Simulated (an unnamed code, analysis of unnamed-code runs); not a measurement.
## Charge state 0 of V_Br in LiBr (Fm-3m)

Aim: the structure, spin and electronic states of V_Br in LiBr (Fm-3m) with charge 0. The model is a cell of 90 host atoms with 1 Br taken out.

Program: the unnamed code. Level of theory: plane-wave PAW DFT, PBE; relaxation and single points of a defect supercell. Results are calculated unless marked as measured.

### 1. Starting point

The cell holds 89 atoms: 45 Li and 44 Br. Its edges and angles: a = 11.686 Å, b = 11.686 Å, c = 19.477 Å, α = 60.0°, β = 60.0°, γ = 60.0°. It derives from LiBr (space group Fm-3m). Nearest the centre at fractional (0.500, 0.500, 0.500): Li56 at 2.75 Å, Li76 at 2.75 Å, Li84 at 2.75 Å, Li46 at 2.75 Å, Li54 at 2.75 Å, Li74 at 2.75 Å, Br47 at 3.90 Å, Br18 at 3.90 Å.

Structure file:

```xyz
89
Lattice="0.0000 8.2633 8.2633 8.2633 0.0000 8.2633 13.7722 13.7722 0.0000" Properties=species:S:1:pos:R:3 pbc="T T T"
Li    0.0000    0.0000    0.0000
Br    2.7544    2.7544    2.7544
Li    2.7544    2.7544    0.0000
Br    5.5089    5.5089    2.7544
Li    5.5089    5.5089    0.0000
Br    8.2633    8.2633    2.7544
Li    8.2633    8.2633    0.0000
Br   11.0178   11.0178    2.7544
Li   11.0178   11.0178    0.0000
Br   13.7722   13.7722    2.7544
Li    2.7544    0.0000    2.7544
Br    5.5089    2.7544    5.5089
Li    5.5089    2.7544    2.7544
Br    8.2633    5.5089    5.5089
Li    8.2633    5.5089    2.7544
Br   11.0178    8.2633    5.5089
Li   11.0178    8.2633    2.7544
Br   13.7722   11.0178    5.5089
Li   13.7722   11.0178    2.7544
Br   16.5266   13.7722    5.5089
Li    5.5089    0.0000    5.5089
Br    8.2633    2.7544    8.2633
Li    8.2633    2.7544    5.5089
Br   11.0178    5.5089    8.2633
Li   11.0178    5.5089    5.5089
Br   13.7722    8.2633    8.2633
Li   13.7722    8.2633    5.5089
Br   16.5266   11.0178    8.2633
Li   16.5266   11.0178    5.5089
Br   19.2811   13.7722    8.2633
Li    0.0000    2.7544    2.7544
Br    2.7544    5.5089    5.5089
Li    2.7544    5.5089    2.7544
Br    5.5089    8.2633    5.5089
Li    5.5089    8.2633    2.7544
Br    8.2633   11.0178    5.5089
Li    8.2633   11.0178    2.7544
Br   11.0178   13.7722    5.5089
Li   11.0178   13.7722    2.7544
Br   13.7722   16.5266    5.5089
Li    2.7544    2.7544    5.5089
Br    5.5089    5.5089    8.2633
Li    5.5089    5.5089    5.5089
Br    8.2633    8.2633    8.2633
Li    8.2633    8.2633    5.5089
Li   11.0178   11.0178    5.5089
Br   13.7722   13.7722    8.2633
Li   13.7722   13.7722    5.5089
Br   16.5266   16.5266    8.2633
Li    5.5089    2.7544    8.2633
Br    8.2633    5.5089   11.0178
Li    8.2633    5.5089    8.2633
Br   11.0178    8.2633   11.0178
Li   11.0178    8.2633    8.2633
Br   13.7722   11.0178   11.0178
Li   13.7722   11.0178    8.2633
Br   16.5266   13.7722   11.0178
Li   16.5266   13.7722    8.2633
Br   19.2811   16.5266   11.0178
Li    0.0000    5.5089    5.5089
Br    2.7544    8.2633    8.2633
Li    2.7544    8.2633    5.5089
Br    5.5089   11.0178    8.2633
Li    5.5089   11.0178    5.5089
Br    8.2633   13.7722    8.2633
Li    8.2633   13.7722    5.5089
Br   11.0178   16.5266    8.2633
Li   11.0178   16.5266    5.5089
Br   13.7722   19.2811    8.2633
Li    2.7544    5.5089    8.2633
Br    5.5089    8.2633   11.0178
Li    5.5089    8.2633    8.2633
Br    8.2633   11.0178   11.0178
Li    8.2633   11.0178    8.2633
Br   11.0178   13.7722   11.0178
Li   11.0178   13.7722    8.2633
Br   13.7722   16.5266   11.0178
Li   13.7722   16.5266    8.2633
Br   16.5266   19.2811   11.0178
Li    5.5089    5.5089   11.0178
Br    8.2633    8.2633   13.7722
Li    8.2633    8.2633   11.0178
Br   11.0178   11.0178   13.7722
Li   11.0178   11.0178   11.0178
Br   13.7722   13.7722   13.7722
Li   13.7722   13.7722   11.0178
Br   16.5266   16.5266   13.7722
Li   16.5266   16.5266   11.0178
Br   19.2811   19.2811   13.7722
```

The host's dielectric constants go in as inputs: 3.56 for the electrons alone, 12.63 with the ions, from a response run on this crystal (DFPT, PBEsol) at that run's own cell.

The cell's shortest repeat is 11.7 Å.

The run is spin-polarised, with the moment locked to 1 μB.

### 2. Relaxation, PBE

Random displacements of about 0.05 Å break the site symmetry at the start, so that the relaxation can reach a distorted minimum if there is one. Forces are taken at the zone centre alone. The electron count is odd, so at least one spin is unpaired; this run locks the moment at 1 μB.

q0_M1.relax_smeared/input.yaml

```yaml
crystal:
  lattice:
    - [0.0, 2.75444022, 2.75444022]
    - [2.75444022, 0.0, 2.75444022]
    - [2.75444022, 2.75444022, 0.0]
  atoms:
    - { symbol: Li, position: [0.0, 0.0, 0.0] }
    - { symbol: Br, position: [0.5, 0.5, 0.5] }
  supercell: [3, 3, 5]
  defects: [{ vacancy: 45 }]
basis:
  ecutwfc: 420
  xc_grid: 2
hamiltonian:
  xc: pbe
kpoints:
  mp_grid: { grid: [1, 1, 1] }
magnetization:
  spin_polarized: true
  initial_magnetization: 1
  spin_locking: { lock_magnetization: hard }
scf:
  occupations: { method: fermi_dirac, width: 0.01 }
  max_iter: 80
output:
  forces: true
  charged_corrections: { epsilon: 3.56, static_epsilon: 12.63 }
relax:
  f_tol: 0.01
  max_steps: 80
  random_displacement: { amplitude: 0.05, seed: 8 }
checkpoint:
  write: "../q0_M1.relax_smeared.run"
  compress: false
  write_wavefunctions: true
  write_every: 100000
```

On the command line:

```sh
$ dft run input.yaml --threads 4 --pin off --max-ram 7536MiB --backend cpu --events-out ev --progress --plain --runs-dir out
```

Numbers of over 12 decimals in the logs are rounded to 6 here.

Log:

```text
[... repeated set-up lines and file paths are left out, and long positions are rounded to six places ...]
Engine: dft, x86_64-unknown-linux-gnu
Pseudopotentials: kind: paw
Pseudopotential: Li, paw, valence charge 3, recommended cutoff 420 eV (normal), Li.paw
Pseudopotential: Br, paw, valence charge 7, recommended cutoff 420 eV (normal), Br.paw
Functional definition: PBE
  parameter kappa = 0.804
  parameter beta = 0.066725
  exchange = pbe_x(kappa = kappa, mu = beta*pi^2/3)
  correlation = pbe_c(beta = beta)
Crystal: 89 atoms, lattice volume = 1880.800 Å³
Basis set: ecut = 420 eV, 36763 PW (Γ), exchange–correlation on 160×160×270 points (8 copies of the dense FFT grid, shifted against one another)
Bands: 311, of which v1, the nominal top of the filled ones, is band 222 counted from 1 (221 counted from 0)
Symmetry: 1 space group operations
k-points: 1
Non-local potential: Li, projectors of the file, l = 0: 3, l = 1: 2, l = 2: 1
Non-local potential: Br, projectors of the file, l = 0: 2, l = 1: 2, l = 2: 2
PAW form: soft (Blöchl's): semilocal exchange-correlation on the pseudo side does not see the compensation charge
PAW one-centre angular grid: Li, 110 points (default); XC on 64 Gauss nodes
PAW one-centre angular grid: Br, 110 points (default); XC on 64 Gauss nodes
Initial density: superposition of atomic densities (chi_scale 0.1, normalization cell, long waves kept (reshape's long-wave potential 0.21 eV rms))
Starting moments: Σ|m| = 1 μB on 89 of 89 sites
Initial wavefunctions: pseudopotential atomic-orbital guess
Functional: x = pbe(κ = 0.804, μ = 0.219515), c = pbe(β = 0.066725)
iter 1 solved again at ethr=1.78e-3 eV; its pass at ethr=3.10e-3 eV (dr2=7.90e0 eV) is discarded
SCF iter   1: F=—  HF=-131805.737585 eV  |F-HF|=—  |Δ(HF+E_count)|=         —  Δρ=1.20e-2 (↑1.06e-2 ↓1.20e-2)  dr2=7.95e0  dr2_m=3.38e-2  M=1.000 μB ∫|m|=1.008 μB  β_m=0.30  ethr=1.78e-3  ⟨swp⟩=20.5  Hψ=7262  notcnv=0  defer=5
preconditioner: auto → Resta (q_TF=auto, 2.144 Å⁻¹)  ε∞=3.8  [insulator: Δε(μ)=1.635 eV  Ē_g=8.390 eV  σ=0.010 eV  W_gap=1.00  n_scr=304 (ndim 8)  ℏωp=13.9 eV  f_vac=0.000  D(μ)=0.00/eV (n_scr^D=0)  ε∞_Penn≈3.8]
spin=Collinear: Resta preconditioning applied to the charge; magnetization (m = ρ↑ − ρ↓) channel mixes plain (no charge-response kernel on spin).
SCF iter   2: F=—  HF=-131805.083447 eV  |F-HF|=—  |Δ(HF+E_count)|=   6.54e-1  Δρ=8.76e-3 (↑7.83e-3 ↓8.76e-3)  dr2=4.40e0  dr2_m=1.85e-2  M=1.000 μB ∫|m|=1.025 μB  β_m=0.65  ethr=1.78e-3  ⟨swp⟩=4.5  Hψ=773  notcnv=0  defer=75
SCF iter   3: F=—  HF=-131804.409843 eV  |F-HF|=—  |Δ(HF+E_count)|=   6.74e-1  Δρ=9.65e-4 (↑9.20e-4 ↓9.65e-4)  dr2=9.69e-2  dr2_m=8.33e-5  M=1.000 μB ∫|m|=1.037 μB  β_m=0.82  ethr=9.94e-4  ⟨swp⟩=3.0  Hψ=878  notcnv=0  defer=158
SCF iter   4: F=—  HF=-131804.460497 eV  |F-HF|=—  |Δ(HF+E_count)|=   5.07e-2  Δρ=1.92e-4 (↑1.80e-4 ↓1.92e-4)  dr2=3.08e-3  dr2_m=7.26e-6  M=1.000 μB ∫|m|=1.035 μB  β_m=0.91  ethr=2.19e-5  ⟨swp⟩=3.5  Hψ=918  notcnv=0  defer=162
SCF iter   5: F=—  HF=-131804.462101 eV  |F-HF|=—  |Δ(HF+E_count)|=   1.60e-3  Δρ=5.54e-5 (↑5.37e-5 ↓5.54e-5)  dr2=2.89e-4  dr2_m=6.98e-7  M=1.000 μB ∫|m|=1.035 μB  β_m=0.96  ethr=6.94e-7  ⟨swp⟩=2.5  Hψ=911  notcnv=0  defer=162
SCF iter   6: F=—  HF=-131804.463544 eV  |F-HF|=—  |Δ(HF+E_count)|=   1.44e-3  Δρ=8.57e-6 (↑8.57e-6 ↓8.53e-6)  dr2=9.12e-6  dr2_m=6.03e-8  M=1.000 μB ∫|m|=1.035 μB  β_m=0.98  ethr=6.53e-8  ⟨swp⟩=3.0  Hψ=904  notcnv=0  defer=162
SCF iter   7: F=-131804.463548 eV  HF=-131804.463549 eV  |F-HF|=7.14e-8  |Δ(HF+E_count)|=   4.68e-6  Δρ=2.47e-6 (↑2.47e-6 ↓2.47e-6)  dr2=8.05e-7  dr2_m=1.39e-9  M=1.000 μB ∫|m|=1.035 μB  ethr=5.64e-10  ⟨swp⟩=4.0  Hψ=1654  notcnv=0
SCF 1 converged in 7 iterations: F = -131804.463548 eV  dr2 = 8.05e-7
  greatest PAW one-centre occupation: 1.000 electrons in one spin orbital (limit 2), on the Li atom at site 6 (counted from 0), in its partial waves of l = 0
relax step   1: F+E_penalty+E_count = -131804.46354847 eV  Δ(F+E_penalty+E_count) = +0.000e0 eV  max|allowed force component| = 1.818e-1 eV/Å  Δτ_max = 0.0000 Å  (7 SCF iters, dr2 threshold 2.50e-6 eV, accepted)
[... the SCF cycles and remarks between the steps are left out from here to the last step ...]
relax step   2: F+E_penalty+E_count = -131804.19392758 eV  Δ(F+E_penalty+E_count) = +2.696e-1 eV  max|allowed force component| = 3.924e-1 eV/Å  Δτ_max = 0.1868 Å  (6 SCF iters, dr2 threshold 2.07e-6 eV, rejected (line search))
relax step   3: F+E_penalty+E_count = -131804.62580584 eV  Δ(F+E_penalty+E_count) = -1.623e-1 eV  max|allowed force component| = 1.585e-2 eV/Å  Δτ_max = 0.0699 Å  (7 SCF iters, accepted)
relax step   4: F+E_penalty+E_count = -131804.62732998 eV  Δ(F+E_penalty+E_count) = -1.524e-3 eV  max|allowed force component| = 1.482e-2 eV/Å  Δτ_max = 0.0305 Å  (6 SCF iters, accepted)
SCF iter   1: F=—  HF=-131804.626687 eV  |F-HF|=—  |Δ(HF+E_count)|=         —  Δρ=1.44e-4 (↑1.26e-4 ↓1.44e-4)  dr2=1.18e-3  dr2_m=5.58e-6  M=1.000 μB ∫|m|=1.035 μB  β_m=0.30  ethr=2.05e-6  ⟨swp⟩=6.0  Hψ=1659  notcnv=0  defer=162
SCF iter   2: F=—  HF=-131804.626562 eV  |F-HF|=—  |Δ(HF+E_count)|=   1.25e-4  Δρ=1.04e-4 (↑9.02e-5 ↓1.04e-4)  dr2=5.89e-4  dr2_m=2.77e-6  M=1.000 μB ∫|m|=1.035 μB  β_m=0.65  ethr=2.67e-7  ⟨swp⟩=1.5  Hψ=846  notcnv=0  defer=162
SCF iter   3: F=—  HF=-131804.626526 eV  |F-HF|=—  |Δ(HF+E_count)|=   3.64e-5  Δρ=9.30e-6 (↑8.53e-6 ↓9.30e-6)  dr2=9.04e-6  dr2_m=1.45e-8  M=1.000 μB ∫|m|=1.036 μB  β_m=0.80  ethr=1.33e-7  ⟨swp⟩=2.5  Hψ=778  notcnv=0  defer=162
SCF iter   4: F=—  HF=-131804.627865 eV  |F-HF|=—  |Δ(HF+E_count)|=   1.34e-3  Δρ=2.30e-6 (↑2.12e-6 ↓2.30e-6)  dr2=3.34e-7  dr2_m=2.69e-9  M=1.000 μB ∫|m|=1.036 μB  β_m=0.90  ethr=2.04e-9  ⟨swp⟩=2.0  Hψ=776  notcnv=0  defer=162
SCF iter   5: F=-131804.627865 eV  HF=-131804.627865 eV  |F-HF|=3.87e-9  |Δ(HF+E_count)|=   1.01e-7  Δρ=3.36e-7 (↑3.35e-7 ↓3.36e-7)  dr2=1.20e-8  dr2_m=1.16e-10  M=1.000 μB ∫|m|=1.036 μB  ethr=2.26e-11  ⟨swp⟩=4.5  Hψ=1670  notcnv=0
SCF 5 converged in 5 iterations: F = -131804.627865 eV  dr2 = 1.20e-8
relax step   5: F+E_penalty+E_count = -131804.62786466 eV  Δ(F+E_penalty+E_count) = -5.347e-4 eV  max|allowed force component| = 1.295e-3 eV/Å  Δτ_max = 0.0138 Å  (5 SCF iters, accepted)
NSCF: frozen V_eff on 1 k-points
the band table was solved once a step of the walk had ended and its energy, with any forces and stress, was formed, with the checks that follow a solve (3025 applications of the Hamiltonian). They found nothing against the state; [...]
SCF converged after 5 iterations
Magnetization: 1.0000 μB (222.0000 up, 221.0000 down)
Absolute magnetization: 1.0367 μB (∫|ρ↑−ρ↓|, with the PAW one-centre terms)
Spin contamination: 0.0010 ħ² per cell (⟨S²⟩ above its minimum at these occupations)
Per-site moments (μB) at R_I (Å): [(6.272377282028574e-5, 1.135819), (2.4472778148939956e-5, 1.135034), (2.765937304566148e-5, 1.135218), [... 86 left out ...]
Free energy (F): -131804.627865 eV
Harris-Foulkes:  -131804.627865 eV  (|F-HF|=3.87e-9)
Internal energy: -131804.627865 eV  (E = F + TS)
E sigma→0 (E₀):  -131804.627865 eV
Fermi energy:    5.784407 (↑ 6.135460, ↓ 4.049442) eV
--- Per-component energies (eV) ---
  E_band       = -4642.385452
  E_kinetic    = 6873.315490
  E_local      = -14287.066566  (includes V_loc(G=0)·N_el)
  E_nonlocal   = 1599.457981
  E_hartree    = 3737.656521
  E_xc         = -12152.998888
  E_vxc        = -5220.208893  (∫ρ·V_xc dr)
  E_paw        = -99795.871047  (= ΣΔE_a)
  E_vpaw       = -1083.197358  (= ΣTr[D̂ρ^β])
  E_aug_tail   = 0.000022  (compensation charges beyond the density's cutoff)
  E_ewald      = -17779.121378
  E_smearing   = -0.000000  (= −TS)
  E_closure    = -0.000000  (closes the sum)
  Σ components = -131804.627865   (vs F -131804.627865, Δ=0.00e0)
--- Forces (eV/Å), atoms counted from 1 ---
  atom   1  Li    -0.00016286    -0.00017052     0.00017262
  atom   2  Br    -0.00030365    -0.00011626    -0.00039779
  [... 15 atoms left out ...]
  atom  18  Br     0.00098611     0.00068174    -0.00075452
  [... 7 atoms left out ...]
  atom  26  Br    -0.00062199     0.00014802     0.00025151
  [... 19 atoms left out ...]
  atom  46  Li    -0.00039232    -0.00042664    -0.00066633
  atom  47  Br     0.00104737     0.00105693    -0.00045327
  [... 6 atoms left out ...]
  atom  54  Li     0.00068119    -0.00129481    -0.00067503
  atom  55  Br    -0.00058960    -0.00014471    -0.00007843
  atom  56  Li     0.00081526    -0.00024310     0.00011745
  [... 17 atoms left out ...]
  atom  74  Li    -0.00090064     0.00043840    -0.00050490
  [... 1 atom left out ...]
  atom  76  Li    -0.00032619     0.00068816     0.00029205
  [... 7 atoms left out ...]
  atom  84  Li     0.00061316     0.00062494     0.00102382
  [... 5 atoms left out ...]
  max |Σ_I F_I| component: 1.08e-5 eV/Å
--- Band table (eV) ---
  k-point 0 ↑: bands = ["-42.5544", "-42.5542", "-42.5539", "-42.5538", [... 303 left out ...] "10.5310", "10.5435", "10.5614", "10.5648"]
  k-point 0 ↓: bands = ["-42.5537", "-42.5535", "-42.5532", "-42.5531", [... 303 left out ...] "10.5404", "10.5639", "10.5763", "10.5767"]
--- Relaxed structure (5 steps of the walk, 4 accepted, 0 SCFs on fresh bases) ---
  F+E_penalty+E_count = -131804.62786466 eV   max|allowed force component| = 1.295e-3 eV/Å
  atoms:
    - { symbol: Li, position: [0.000313, -0.000287, -0.000120] }
    - { symbol: Br, position: [0.167075, 0.166481, 0.099714] }
    [... 15 atoms left out ...]
    - { symbol: Br, position: [0.169587, 0.499858, 0.698181] }
    [... 7 atoms left out ...]
    - { symbol: Br, position: [0.169019, 0.831035, 0.499869] }
    [... 19 atoms left out ...]
    - { symbol: Li, position: [0.334465, 0.333867, 0.599271] }
    - { symbol: Br, position: [0.500360, 0.499784, 0.698211] }
    [... 6 atoms left out ...]
    - { symbol: Li, position: [0.334424, 0.665465, 0.400526] }
    - { symbol: Br, position: [0.500318, 0.831050, 0.499855] }
    - { symbol: Li, position: [0.334467, 0.665803, 0.599251] }
    [... 17 atoms left out ...]
    - { symbol: Li, position: [0.666157, 0.333705, 0.400501] }
    [... 1 atom left out ...]
    - { symbol: Li, position: [0.666395, 0.333853, 0.599273] }
    [... 7 atoms left out ...]
    - { symbol: Li, position: [0.666105, 0.665489, 0.400513] }
    [... 5 atoms left out ...]
```

It took 66 s on 4 threads of Intel Xeon Platinum 8488C (Sapphire Rapids), shared host; peak memory 3.5 GiB.

The steps of the relaxation:

| step | energy less that of the first step (eV) | largest force component (eV/Å) |
| --- | --- | --- |
| 1 | 0.0000 | 0.1818 |
| 2 | 0.2696 | 0.3924 |
| 3 | -0.1623 | 0.0158 |
| 4 | -0.1638 | 0.0148 |
| 5 | -0.1643 | 0.0013 |

Relaxation step 2 was tried and not accepted.

The atoms that moved most (Å, from the sites as typed, ahead of the random displacement, the mean shift of all atoms taken out):

| atom | dx | dy | dz | length |
| --- | --- | --- | --- | --- |
| Br38 | -0.001 | -0.022 | 0.023 | 0.032 |
| Br47 | -0.022 | -0.023 | 0.001 | 0.032 |
| Br18 | -0.022 | -0.002 | 0.023 | 0.032 |
| Br53 | 0.001 | 0.022 | -0.022 | 0.031 |
| Br44 | 0.022 | 0.022 | -0.001 | 0.031 |
| Br73 | 0.022 | 0.001 | -0.022 | 0.031 |
| Br36 | 0.017 | 0.000 | 0.017 | 0.024 |
| Br65 | 0.017 | -0.017 | 0.000 | 0.024 |

The largest force component ends at 0.0013 eV/Å, within the tolerance of 0.01 eV/Å. The energy fell by 0.16 eV, counted from the randomly displaced start.

Neighbours of the ideal centre at the end:

| atom | distance (Å) |
| --- | --- |
| Li56 | 2.737 |
| Li54 | 2.738 |
| Li84 | 2.740 |
| Li46 | 2.741 |
| Li76 | 2.742 |
| Li74 | 2.744 |
| Br18 | 3.861 |
| Br47 | 3.861 |
| Br53 | 3.864 |
| Br38 | 3.864 |
| Br44 | 3.866 |
| Br73 | 3.867 |
| Br26 | 3.868 |
| Br55 | 3.869 |
| Br16 | 3.871 |
| Br75 | 3.873 |

(Part 1 of 2 ends here.)

[Logs are printed without paths, hosts, clocks, repeated set-up lines and the standing remarks that a program may print on its own settings, such as how far it seeks lower states.]

[Hosts, paths, dates, database ids (printed as entryN), source tags and the programs' standing remarks are cut or masked in the printed files.]

[A defect's name tells the site on which it was built; relaxed atoms can leave that site.]

[For some hosts the program warned that the k-mesh of the response run may be too coarse for force constants and the static dielectric constant; such warnings are not shown here.]
